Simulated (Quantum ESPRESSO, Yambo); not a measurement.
# PbSe (Clausthalite): G0W0 with Yambo, start to end, part 2 of 3

Wanted: ground state, empty states, screening and self-energy for PbSe (Clausthalite).

Quantum ESPRESSO 7.5 and Yambo 5.3.0; PBE and many-body steps on it, plane waves. Known limits of the many-body steps: not at the basis limit; model gap, bands may invert with spin-orbit coupling; no spin-orbit coupling; coarse k mesh.

So far. Step 2 (Ground state): The gap is direct, at (0.000, 0.000, -0.500). Step 3 (Bands along the symmetry lines): The gap is 0.298 eV, as in the run before at this level.

## Step 4: Empty states on the mesh, 4×4×4 mesh, 107 bands

Level of this step: DFT, PBE, plane waves, norm-conserving pseudopotentials (Quantum ESPRESSO).

The sums over transitions need many empty states on a uniform mesh; this step solves for them.

The input, pw.in:

```
&control
  calculation = 'nscf'
  prefix = 'x'
  outdir = 'o'
  pseudo_dir = 'pseudo'
/
&system
  ibrav = 0
  nat = 2
  ntyp = 2
  ecutwfc = 104.0
  nbnd = 107
  force_symmorphic = .true.
/
&electrons
  conv_thr = 1e-9
  electron_maxstep = 80
  diago_full_acc = .true.
  diago_thr_init = 5e-6
/
ATOMIC_SPECIES
  Pb 207.2 Pb.upf
  Se 78.971 Se.upf
CELL_PARAMETERS angstrom
  -0.0000000000 3.0606500000 3.0606500000
  3.0606500000 -0.0000000000 3.0606500000
  3.0606500000 3.0606500000 -0.0000000000
ATOMIC_POSITIONS crystal
  Pb 0.0000000000 0.0000000000 0.0000000000
  Se 0.5000000000 0.5000000000 0.5000000000
K_POINTS automatic
  4 4 4 0 0 0
```

On the command line:

```console
$ OMP_NUM_THREADS=1 mpirun -n 4 pw.x -nk 4 -in pw.in > pw.out
```

Output:

```text
[banner, memory and clock lines left out]
Program PWSCF v.7.5 starts

     Atomic positions and unit cell read from directory:
     o/x.save/

     Message from routine setup:
     using ibrav=0 with symmetry is DISCOURAGED, use correct ibrav instead

     G-vector sticks info

     bravais-lattice index     =            0
     lattice parameter (alat)  =       8.1795  a.u.
     unit-cell volume          =     386.9614 (a.u.)^3
     number of atoms/cell      =            2
     number of atomic types    =            2
     number of electrons       =        46.00
     number of Kohn-Sham states=          107
     kinetic-energy cutoff     =     104.0000  Ry
     charge density cutoff     =     416.0000  Ry
     Exchange-correlation= PBE
                           (   1   4   3   4   0   0   0)

     celldm(1)=   8.179515  celldm(2)=   0.000000  celldm(3)=   0.000000
     celldm(4)=   0.000000  celldm(5)=   0.000000  celldm(6)=   0.000000

     crystal axes: (cart. coord. in units of alat)
               a(1) = (  -0.000000   0.707107   0.707107 )
               a(2) = (   0.707107  -0.000000   0.707107 )
               a(3) = (   0.707107   0.707107  -0.000000 )

     reciprocal axes: (cart. coord. in units 2 pi/alat)
               b(1) = ( -0.707107  0.707107  0.707107 )
               b(2) = (  0.707107 -0.707107  0.707107 )
               b(3) = (  0.707107  0.707107 -0.707107 )
     Pseudo is Norm-conserving + core correction, Zval = 22.0
     Generated using ONCVPSP code by D. R. Hamann
     Using radial grid of 1692 points,  7 beta functions with:
     Pseudo is Norm-conserving + core correction, Zval = 24.0
     Generated using ONCVPSP code by D. R. Hamann
     Using radial grid of 1214 points,  6 beta functions with:
     Pb               22.00   207.20000     Pb( 1.00)
     Se               24.00    78.97100     Se( 1.00)

     48 Sym. Ops., with inversion, found

   Cartesian axes

     site n.     atom                  positions (alat units)
         1        Pb     tau(   1) = (   0.0000000   0.0000000   0.0000000  )
         2        Se     tau(   2) = (   0.7071068   0.7071068   0.7071068  )

     number of k points=     8
                       cart. coord. in units 2pi/alat
        k(    1) = (   0.0000000   0.0000000   0.0000000), wk =   0.0312500
        k(    2) = (   0.1767767   0.1767767  -0.1767767), wk =   0.2500000
        k(    3) = (  -0.3535534  -0.3535534   0.3535534), wk =   0.1250000
[...]
k(    7) = (  -0.7071068   0.0000000   0.0000000), wk =   0.0937500
        k(    8) = (  -0.7071068   0.3535534   0.0000000), wk =   0.1875000

     Dense  grid:    55369 G-vectors     FFT dimensions: (  54,  54,  54)

     The potential is recalculated from file :
     o/x.save/charge-density

     Starting wfcs are   26 randomized atomic wfcs +   81 random wfcs

     Band Structure Calculation

     End of band structure calculation

          k = 0.0000 0.0000 0.0000 (  6879 PWs)   bands (ev):

  -196.7043-136.1826-136.1826-136.1826-128.8480 -70.5359 -70.5359 -70.5359
   -36.3531 -36.3531 -36.3512 -36.3512 -36.3512  -5.9442  -5.9442  -5.9442
    -5.9404  -5.9404  -2.6984   4.5885   9.0191   9.0191   9.0191  15.6108
    15.6108  15.6108  17.4276  17.4276  17.4276  19.0868  19.2724  19.9170
[...]
77.4728  77.4728  77.4728

          k = 0.1768 0.1768-0.1768 (  6916 PWs)   bands (ev):

  -196.7043-136.1826-136.1826-136.1826-128.8480 -70.5359 -70.5359 -70.5359
[...]
76.8465  78.8452  78.8452

          k =-0.3536-0.3536 0.3536 (  6934 PWs)   bands (ev):

  -196.7043-136.1826-136.1826-136.1826-128.8480 -70.5360 -70.5359 -70.5359
[...]
65.8415  66.1852  67.2631  67.2631  69.1512  69.1512  70.7849  71.0787
    71.0787  71.6820  72.8257  73.3405  73.9001  73.9001  73.9739  74.8332
    74.8332  76.8727  76.8727

          k = 0.3536 0.0000 0.0000 (  6971 PWs)   bands (ev):

     [... further k-points ...]

     highest occupied, lowest unoccupied level (ev):    10.8961   11.1937

     XML data file, pseudopotentials, collected wavefunctions
```

Wall time 14 s (4 MPI ranks of Arm Neoverse V1, shared host); peak memory 0.49 GiB.

This step gave:

```yaml
gap: 0.2975 eV
k_of_the_valence_top: 0, 0, -0.5
k_of_the_conduction_bottom: 0, 0, -0.5
least_direct_gap: 0.2975 eV
k_points_computed: 8
lowest_point_of_the_top_converged_band_above_the_valence_top: 65.0102 eV
```

On this mesh the gap is 0.298 eV.

## Step 5: Conversion and set-up

This step: Yambo 5.3.0; conversion and set-up on PBE, plane waves, norm-conserving pseudopotentials.

The states are converted to the many-body program's format and the q mesh is built.

On the command line:

```console
$ (cd o/x.save; p2y > p2y.log; mv SAVE ../..); yambo > setup.log
```

Output:

```text
 Yambo, version 5.3.0

 [02] CORE Variables Setup
 =========================

  [02.01] Unit cells
  ==================

  Cell kind             :  FCC
  Atoms in the cell     :  Pb  Se
  number of Pb atoms    :  1
  number of Se atoms    :  1

  List of atomic masses
  Mass of Pb    :  207.2000
  Mass of Se    :  78.97100

  List of atomic coordinates    : [cc]
  Pb1       :  0.000000  0.000000  0.000000  order 1
  Se1       :  5.783790  5.783790  5.783790  order 2

  Alat factors          :  5.783790  5.783790  5.783790 [a.u.]
  Direct lattice volume :  386.9614 [a.u.]
  Direct lattice vectors:  A[ 1 ]  A[ 2 ]  A[ 3 ]
   A[ 1 ]: -0.000000  1.000000  1.000000  [iru]
  -0.000000  5.783790  5.783790  [cc]
   A[ 2 ]:  1.000000 -0.000000  1.000000  [iru]
   5.783790 -0.000000  5.783790  [cc]
   A[ 3 ]:  1.000000  1.000000 -0.000000  [iru]
   5.783790  5.783790 -0.000000  [cc]

  Recip. lattice volume :  0.641021 [a.u.]
  Recip. lattice vectors:  B[ 1 ]  B[ 2 ]  B[ 3 ]
   B[ 1 ]: -0.500000  0.500000  0.500000  [iku]
  -0.543172  0.543172  0.543172  [cc]
   B[ 2 ]:  0.500000 -0.500000  0.500000  [iku]
   0.543172 -0.543172  0.543172  [cc]
   B[ 3 ]:  0.500000  0.500000 -0.500000  [iku]
   0.543172  0.543172 -0.543172  [cc]

  [02.02] Symmetries
  ==================

  Inversion symmetry    : yes
  Spatial inversion     : yes
  Inversion index       :  25
  K-space Time-reversal : no
  Magnetic symmetries   : no
  Group table correct   : yes
  Symmetries units      :  [cc]

   [S  1]:   1.0000      0.41101E-17  0.41101E-17  0.41101E-17   1.0000     -0.41101E-17 -0.41101E-17 -0.41101E-17   1.0000
   [S  2]:  -1.0000     -0.41101E-17  0.41101E-17 -0.41101E-17  -1.0000     -0.41101E-17  0.41101E-17  0.41101E-17   1.0000
   [S  3]:  -1.0000      0.41101E-17 -0.41101E-17 -0.41101E-17   1.0000      0.41101E-17  0.41101E-17 -0.41101E-17  -1.0000
[...]
[... 36 further rows ...]
   [S 47]:  0.41101E-17   1.0000     -0.41101E-17 -0.41101E-17  0.41101E-17  -1.0000       1.0000     -0.41101E-17  0.41101E-17
   [S 48]:  0.41101E-17  -1.0000      0.41101E-17 -0.41101E-17 -0.41101E-17   1.0000       1.0000      0.41101E-17 -0.41101E-17

  [02.03] Reciprocal space
  ========================

  nG shells         :   472
  nG charge         :   55369
  nG WFs            :   8054
  nC WFs            :   6971
  G-vecs. in first 47 shells:  [ Number ]
     1    9   15   27   51   59   65   89  113
    137   169   181   229   259   283   307   331   339
    387   411   459   531   537   561   609   645   701
[...]
1639  1687
  ...
  Shell energy in first 47 shells:  [ mHa ]
[...]
11211.4      11801.4      12244.0      12391.5      12981.6      13424.1      14161.7      14604.3      14751.8
    15341.9      15784.4      15931.9      16964.6      17112.1      17702.1      18144.7      18882.3      19324.8
[...]
BZ  K-points                                      :   64

  K/Q-points units:
  rlu = crystal or reduced units; cc = cartesian coordinates; iku = interal k-units

  K [1]          [rlu]:  0.000000  0.000000  0.000000
         WF components:   6879
  K [2]          [rlu]: -0.51579E-17 -0.51579E-17  0.25000
         WF components:   6916
  K [3]          [rlu]:  0.10316E-16  0.10316E-16 -0.50000
         WF components:   6934
  K [4]          [rlu]:  0.93036E-17  0.25000      0.25000
         WF components:   6971
  K [5]          [rlu]:  0.15474E-16  0.25000     -0.50000
         WF components:   6928
  [... 2 further k-points ...]
  K [8]          [rlu]:  0.250000 -0.500000 -0.250000
         WF components:   6892

  [02.05] Energies & Occupations
  ==============================

  [X] === General ===
  [X] Electronic Temperature                        :  0.000000  0.000000 [eV K]
  [X] Bosonic    Temperature                        :  0.000000  0.000000 [eV K]
  [X] Finite Temperature mode                       : no
  [X] El. density                                   :  0.80221E+24 [cm-3]
  [X] Fermi Level                                   :  10.89615 [eV]

  [X] === Gaps and Widths ===
  [X] Conduction Band Min                           :  0.297510 [eV]
  [X] Valence Band Max                              :  0.000000 [eV]
  [X] Filled Bands                                  :  23
  [X] Empty Bands                                   :   24  107
  [X] Direct Gap                                    :  0.297510 [eV]
  [X] Direct Gap localized at k                     :  3
  [X] Indirect Gap                                  :  0.297510 [eV]
  [X] Indirect Gap between kpts                     :  3  3
  [X] Last valence band width                       :  3.231584 [eV]
  [X] 1st conduction band width                     :  4.417137 [eV]

  E @ K [1]:  [eV]
  -207.6005 -147.0788 -147.0788 -147.0788 -139.7441  -81.4321  -81.4321  -81.4321
  -47.24929 -47.24929 -47.24735 -47.24735 -47.24735 -16.84039 -16.84039 -16.84039
  -16.83650 -16.83650 -13.59457  -6.30763  -1.87707  -1.87707  -1.87707   4.71465
[...]
occ @ K [1]
[...]
E @ K [2]:  [eV]
[...]
occ @ K [2]
[...]
E @ K [3]:  [eV]
[...]
occ @ K [3]
[...]
E @ K [4]:  [eV]
[...]
occ @ K [4]
[...]
E @ K [5]:  [eV]
[...]
occ @ K [5]
[...]
[... 2 further k-points ...]
  E @ K [8]:  [eV]
[...]
occ @ K [8]
[...]
0.000000  0.000000  0.000000  0.000000  0.000000  0.000000  0.000000  0.000000
   0.000000  0.000000  0.000000  0.000000  0.000000  0.000000  0.000000  0.000000

 [03] Transferred momenta grid and indexing
 ==========================================

 IBZ Q-points                                      :   8
 BZ  Q-points                                      :   64

 K/Q-points units:
 rlu = crystal or reduced units; cc = cartesian coordinates; iku = interal k-units

 Q [1]          [rlu]:  0.000000  0.000000  0.000000
 Q [2]          [rlu]: -0.51579E-17 -0.51579E-17  0.25000
 Q [3]          [rlu]:  0.10316E-16  0.10316E-16 -0.50000
[...]
Q [7]          [rlu]: -0.18607E-16 -0.50000     -0.50000
 Q [8]          [rlu]:  0.250000 -0.500000 -0.250000

  [03.01] X indexes
  =================

   [03.01.01] Sigma indexes
   ========================

 [06] Game Over & Game summary
```

[end of part 2 of 3]

[Paths, hosts, dates, memory and timing lines, banners, echoed tables and standing remarks are left out of the program output.]

[Logs are printed without paths, hosts, clocks, repeated set-up lines and the standing remarks that a program may print on its own settings, such as how far it seeks lower states.]

[Runs of the session that timed out or met a known fault of the program may be left out.]

[Hosts, paths, dates, database ids (printed as entryN), source tags and the programs' standing remarks are cut or masked in the printed files.]
